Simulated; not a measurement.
# Collinear magnetic orders of Li2CuO2, part 2 of 2

Aim: find out whether Li2CuO2 carries moments, and which collinear order costs least.

Plane-wave spin-polarised DFT; first run at PBE with U = 6 eV on Cu d; each input names its own settings.

So far, largest site moment (μB): step 2 (start 1: ferro +) 0.599; step 3 (run 2 (antiferro q=(1/2,1/2,1/2) +−)) 0.594; step 4 (run 3 (antiferro q=(0,1/2,0) +−)) 0.600.

In doubt: couplings from runs with rigid moments are approximate, which bears on exchange couplings and what follows from them.

## 5. Run 4 (antiferro q=(0,1/2,1/2) +−)

Level of this step: PBE with U = 6 eV on Cu d; plane-wave spin-polarised DFT, collinear, PAW, self-consistent single point; PAW set soft_1.

The density is converged from the given moments; the state reached depends on that start.

To compare like with like, the orbital state of the lowest run so far is carried over.

This order needs a doubled cell of 10 atoms.

This run holds the same structure in another cell (c 5.231 → 2.860 Å, α 148.3 → 74.1°, β 139.1 → 105.9°).

input.yaml reads:

```yaml
crystal:
  lattice:
    - [-1.43011, 1.827235, 4.6887]
    - [2.86022, -3.65447, 9.3774]
    - [2.86022, 0.0, 0.0]
  atoms:
    - { symbol: Li, position: [0.7869, 0.89345, 0.5] }
    - { symbol: Li, position: [0.7869, 0.39345, 0.5] }
    - { symbol: Li, position: [0.2131, 0.10655, 0.5] }
    - { symbol: Li, position: [0.2131, 0.60655, 0.5] }
    - { symbol: Cu, position: [0.5, 0.75, 0.5], spin: 1.0 }
    - { symbol: Cu, position: [0.5, 0.25, 0.5], spin: -1.0 }
    - { symbol: O, position: [0.3577, 0.17885, 0.0] }
    - { symbol: O, position: [0.3577, 0.67885, 0.0] }
    - { symbol: O, position: [0.6423, 0.32115, 0.0] }
    - { symbol: O, position: [0.6423, 0.82115, 0.0] }
magnetization:
  spin_polarized: true
kpoints:
  mp_grid: { grid: [10, 5, 10] }
hamiltonian:
  xc: pbe
  hubbard:
    occupation_matrices:
      a2_more:
        matrix:
          - [0.9955, 0.0, 0.0, -0.0062, 0.0]
          - [0.0, 0.9941, 0.0, 0.0, 0.0]
          - [0.0, 0.0, 0.998, 0.0, 0.0]
          - [-0.0062, 0.0, 0.0, 0.9824, 0.0]
          - [0.0, 0.0, 0.0, 0.0, 0.998]
      a2_less:
        matrix:
          - [0.995, 0.0, 0.0, -0.0073, 0.0]
          - [0.0, 0.4684, 0.0, 0.0, 0.0]
          - [0.0, 0.0, 0.998, 0.0, 0.0]
          - [-0.0073, 0.0, 0.0, 0.9798, 0.0]
          - [0.0, 0.0, 0.0, 0.0, 0.998]
    sites:
      - { site: 4, l: d, u_eff: 6.0, starting_ns: [{ spin: up, occupation_matrix: a2_more }, { spin: down, occupation_matrix: a2_less }] }
      - { site: 5, l: d, u_eff: 6.0, starting_ns: [{ spin: up, occupation_matrix: a2_less }, { spin: down, occupation_matrix: a2_more }] }
    projectors: ortho-atomic
  pseudopotentials: { kind: paw, paw: { folder: soft_1 } }
scf:
  occupations: { method: fermi_dirac, width: 0.05 }
  lower_state_search: "off"
checkpoint:
  write: ground.run
  compress: false
  write_wavefunctions: false
  write_every: 100000
```

Launch:

```bash
> dft run input.yaml --threads 4 --pin off --max-ram 8192MiB --backend cpu --events-out ev --progress --plain --runs-dir out
```

Numbers of over 12 decimals in the logs are rounded to 6 here.

Output:

```text
[...]
Crystal: 10 atoms, lattice volume = 98.018 Å³
Basis set: ecut = 420 eV, 1909 PW (Γ)
Bands: 48, of which v1, the nominal top of the filled ones, is band 37 counted from 1 (36 counted from 0)
Symmetry: 4 space group operations
[...]
k-points: 141 of 500
[...]
Starting moments: Σ|m| = 2 μB on 2 of 10 sites
[...]
Free energy (F): -16340.869310 eV
[...]
Internal energy: -16340.869308 eV  (E = F + TS)
E sigma→0 (E₀):  -16340.869309 eV
Entropy (-TS):   -0.000002 eV (-0.000 meV/atom)
Fermi energy:    6.971085 eV
[...]
--- Specified on-site occupations, and those of the state reported ---
  electrons in the specified blocks: 18.8144 specified, 18.8197 found
[...]
Occupation matrices written to <dir>
[key lines of the parts left out:]
SCF converged after 15 iterations
Magnetization: 0.0000 μB (37.0000 up, 37.0000 down)
```

Wall time 14 s (4 threads of Arm Neoverse V2, shared host); peak memory 1.3 GiB.

The run ends antiferromagnetic, with moments up to 0.597 μB, 0.676 meV an atom below the first run in free energy.

## 6. Start 5: antiferro q=(0,0,1/2) +−

The shells start from the occupation matrices of the lowest run so far, in the hope that the orders share one orbital state.

The cell is doubled to 10 atoms to hold this order.

This run holds the same structure in another cell (b 10.463 → 5.231 Å, c 2.860 → 10.463 Å, α 74.1 → 148.3°, β 105.9 → 139.1°).

input.yaml, the sections that differ from step 5:

```yaml
crystal:
  lattice:
    - [-1.43011, 1.827235, 4.6887]
    - [1.43011, -1.827235, 4.6887]
    - [2.86022, 3.65447, -9.3774]
  atoms:
    - { symbol: Li, position: [0.7869, 0.2869, 0.25] }
    - { symbol: Li, position: [0.7869, 0.2869, 0.75] }
    - { symbol: Li, position: [0.2131, 0.7131, 0.25] }
    - { symbol: Li, position: [0.2131, 0.7131, 0.75] }
    - { symbol: Cu, position: [0.5, 0.0, 0.25], spin: 1.0 }
    - { symbol: Cu, position: [0.5, 0.0, 0.75], spin: -1.0 }
    - { symbol: O, position: [0.3577, 0.3577, 0.0] }
    - { symbol: O, position: [0.3577, 0.3577, 0.5] }
    - { symbol: O, position: [0.6423, 0.6423, 0.0] }
    - { symbol: O, position: [0.6423, 0.6423, 0.5] }
kpoints:
  mp_grid: { grid: [10, 10, 5] }
# magnetization, hamiltonian, scf, checkpoint: as in step 5
```

Output:

```text
[...]
Crystal: 10 atoms, lattice volume = 98.018 Å³
Basis set: ecut = 420 eV, 1907 PW (Γ), FFT grids on a1+a2+a3, a2, −a1+a2
Bands: 48, of which v1, the nominal top of the filled ones, is band 37 counted from 1 (36 counted from 0)
Symmetry: 4 space group operations
[...]
k-points: 141 of 500
[...]
Starting moments: Σ|m| = 2 μB on 2 of 10 sites
[...]
Free energy (F): -16340.849525 eV
[...]
Internal energy: -16340.849525 eV  (E = F + TS)
E sigma→0 (E₀):  -16340.849525 eV
Entropy (-TS):   -0.000000 eV (-0.000 meV/atom)
Fermi energy:    6.847815 eV
[...]
--- Specified on-site occupations, and those of the state reported ---
  electrons in the specified blocks: 18.8144 specified, 18.8125 found
[...]
Occupation matrices written to <dir>
[key lines of the parts left out:]
SCF converged after 14 iterations
Magnetization: 0.0000 μB (37.0000 up, 37.0000 down)
```

Run time: 13 s. Hardware: 4 threads; peak memory 1.2 GiB.

The run ends antiferromagnetic, with moments up to 0.601 μB, 1.30 meV an atom above the first run in free energy.

## 7. Order 6, typed as ferro +

An open shell under U can end in several orbital states, so this order is run again from the occupation matrices of the lowest run so far.

input.yaml reads:

```yaml
crystal:
  lattice:
    - [-1.43011, 1.827235, 4.6887]
    - [1.43011, -1.827235, 4.6887]
    - [1.43011, 1.827235, -4.6887]
  atoms:
    - { symbol: Li, position: [0.7869, 0.2869, 0.5] }
    - { symbol: Li, position: [0.2131, 0.7131, 0.5] }
    - { symbol: Cu, position: [0.5, 0.0, 0.5], spin: 1.0 }
    - { symbol: O, position: [0.3577, 0.3577, 0.0] }
    - { symbol: O, position: [0.6423, 0.6423, 0.0] }
magnetization:
  spin_polarized: true
kpoints:
  mp_grid: { grid: [10, 10, 10] }
hamiltonian:
  xc: pbe
  hubbard:
    occupation_matrices:
      a2_more:
        matrix:
          - [0.9955, 0.0, 0.0, -0.0062, 0.0]
          - [0.0, 0.9941, 0.0, 0.0, 0.0]
          - [0.0, 0.0, 0.998, 0.0, 0.0]
          - [-0.0062, 0.0, 0.0, 0.9824, 0.0]
          - [0.0, 0.0, 0.0, 0.0, 0.998]
      a2_less:
        matrix:
          - [0.995, 0.0, 0.0, -0.0073, 0.0]
          - [0.0, 0.4684, 0.0, 0.0, 0.0]
          - [0.0, 0.0, 0.998, 0.0, 0.0]
          - [-0.0073, 0.0, 0.0, 0.9798, 0.0]
          - [0.0, 0.0, 0.0, 0.0, 0.998]
    sites:
      - { site: 2, l: d, u_eff: 6.0, starting_ns: [{ spin: up, occupation_matrix: a2_more }, { spin: down, occupation_matrix: a2_less }] }
    projectors: ortho-atomic
  pseudopotentials: { kind: paw, paw: { folder: soft_1 } }
scf:
  occupations: { method: fermi_dirac, width: 0.05 }
  lower_state_search: "off"
checkpoint:
  write: ground.run
  compress: false
  write_wavefunctions: false
  write_every: 100000
```

Output:

```text
[...]
Crystal: 5 atoms, lattice volume = 49.009 Å³
Basis set: ecut = 420 eV, 949 PW (Γ), FFT grids on a1+a3, a2+a3, a3
Bands: 24, of which v1, the nominal top of the filled ones, is band 19 counted from 1 (18 counted from 0)
Symmetry: 8 space group operations
[...]
k-points: 171 of 1000
[...]
Starting moments: Σ|m| = 1 μB on 1 of 5 sites
[...]
Free energy (F): -8170.431276 eV
[...]
Internal energy: -8170.431273 eV  (E = F + TS)
E sigma→0 (E₀):  -8170.431274 eV
Entropy (-TS):   -0.000003 eV (-0.001 meV/atom)
Fermi energy:    6.948130 eV
[...]
--- Specified on-site occupations, and those of the state reported ---
  electrons in the specified blocks: 9.4072 specified, 9.4083 found
[...]
Occupation matrices written to <dir>
[key lines of the parts left out:]
SCF converged after 18 iterations
Magnetization: 1.0000 μB (19.0000 up, 18.0000 down)
```

It took 7.3 s on 4 threads; peak memory 0.68 GiB.

The run ends ferromagnetic, with moments up to 0.599 μB.

It ends on the same state as the earlier run of this order.

## 8. Energies of the orders

Lowest of the starts tried; no proof of the ground state. Ranking, by row:

| typed order | final state | order kept | energy over the lowest (meV an atom) | energy (meV a magnetic atom) | largest moment (μB) | net moment (μB a cell) | atoms |
| --- | --- | --- | --- | --- | --- | --- | --- |
| antiferro q=(1/2,1/2,1/2) +- | antiferromagnetic | yes | 0 | 0 | 0.594 | 0 | 10 |
| antiferro q=(0,1/2,1/2) +- | antiferromagnetic | yes | 0.407 | 2.036 | 0.597 | 0 | 10 |
| ferro + | ferromagnetic | yes | 1.083 | 5.415 | 0.599 | 1 | 5 |
| antiferro q=(0,0,1/2) +- | antiferromagnetic | yes | 2.386 | 11.93 | 0.601 | 0 | 10 |
| antiferro q=(0,1/2,0) +- | antiferromagnetic | yes | 2.387 | 11.94 | 0.6 | 0 | 10 |

## 9. Do the couplings give these energies?

Couplings from a run on the lowest state (rigid moments), the nearest shells, then any above a tenth of the largest J:

| pair | distance (Å) | mean J (meV) | range within the shell (meV) |
| --- | --- | --- | --- |
| Cu–Cu | 2.86 | -1.54 | 0 |
| Cu–Cu | 3.65 | 0.00854 | 0 |
| Cu–Cu | 4.64 | -0.0299 | 0 |
| Cu–Cu | 5.23 | -0.0415 | 0 |
| Cu–Cu | 5.72 | -1.54 | 0 |
| Cu–Cu | 6.61 | -0.319 | 0 |
| Cu–Cu | 6.79 | -0.00169 | 0 |
| Cu–Cu | 7.31 | -8.6e-4 | 0 |

With E = −Σ J e·e over ordered pairs, summed pair by pair out to 11.58 Å, the orders cost (meV a magnetic atom):

| typed order | self-consistent | from the couplings |
| --- | --- | --- |
| antiferro q=(1/2,1/2,1/2) +- | 0.0 | 0.0 |
| antiferro q=(0,1/2,1/2) +- | 2.0 | 2.7 |
| ferro + | 5.4 | 5.8 |
| antiferro q=(0,0,1/2) +- | 11.9 | -3.5 |
| antiferro q=(0,1/2,0) +- | 11.9 | -3.7 |

## 10. Outcome

- lowest state found: antiferromagnetic (typed antiferro q=(1/2,1/2,1/2) +−)
- largest site moment in that state: 0.594 μB
- net moment a cell in that state: 0 μB
- next state: antiferromagnetic, 2.04 meV a magnetic atom higher

Of the runs that finished, the antiferromagnetic state from the start «antiferro q=(1/2,1/2,1/2) +−» lies lowest, with moments up to 0.594 μB, 2.0 meV a magnetic atom below the next, another antiferromagnetic state. The moments on Cu change by no more than 2 % between the orders, so they keep their size. A coupling run on the lowest state with moments reads a negative rotation (-18 meV a cell at q = (0.29, 0.00, 0.00) of its cell, a point of a coarse mesh), so another order, collinear or not, may lie lower; for orders in the ranking the self-consistent energies outweigh this reading. The couplings rank the orders otherwise than the self-consistent runs; why was not tested.

What this leaves open: Only 5 distinct collinear end states were compared; further patterns, canted and longer-period orders are not in the ranking. Computed site moments are spin alone, inside a sphere; measured ones hold the orbital part as well. The cell is a database entry; whether it is the phase that this substance takes at low temperature was not checked, so the results belong to this structure alone. The program's own search for lower states was off in the run that this rests on.

Calculation against experiment:

```
        quantity  measured  PBE with U = 6 eV on Cu d
moment (Cu) (μB)      0.96             0.59 (-38.2 %)
```

Measured values from arxiv:cond-mat/0308209 (2003).

Verdict: The moment is off by -38.2 %. No cell relaxation is part of this session.

[Logs and program files are shortened in this print: banners, set-up blocks, solver, clock and traceback lines can be left out without a mark of their own.]

[Logs are printed without paths, hosts, clocks, repeated set-up lines and the standing remarks that a program may print on its own settings, such as how far it seeks lower states.]

[Hosts, paths, dates, database ids (printed as entryN), source tags and the programs' standing remarks are cut or masked in the printed files.]

[Where a cell is said to come from a database of computed structures, the database is the Materials Project.]
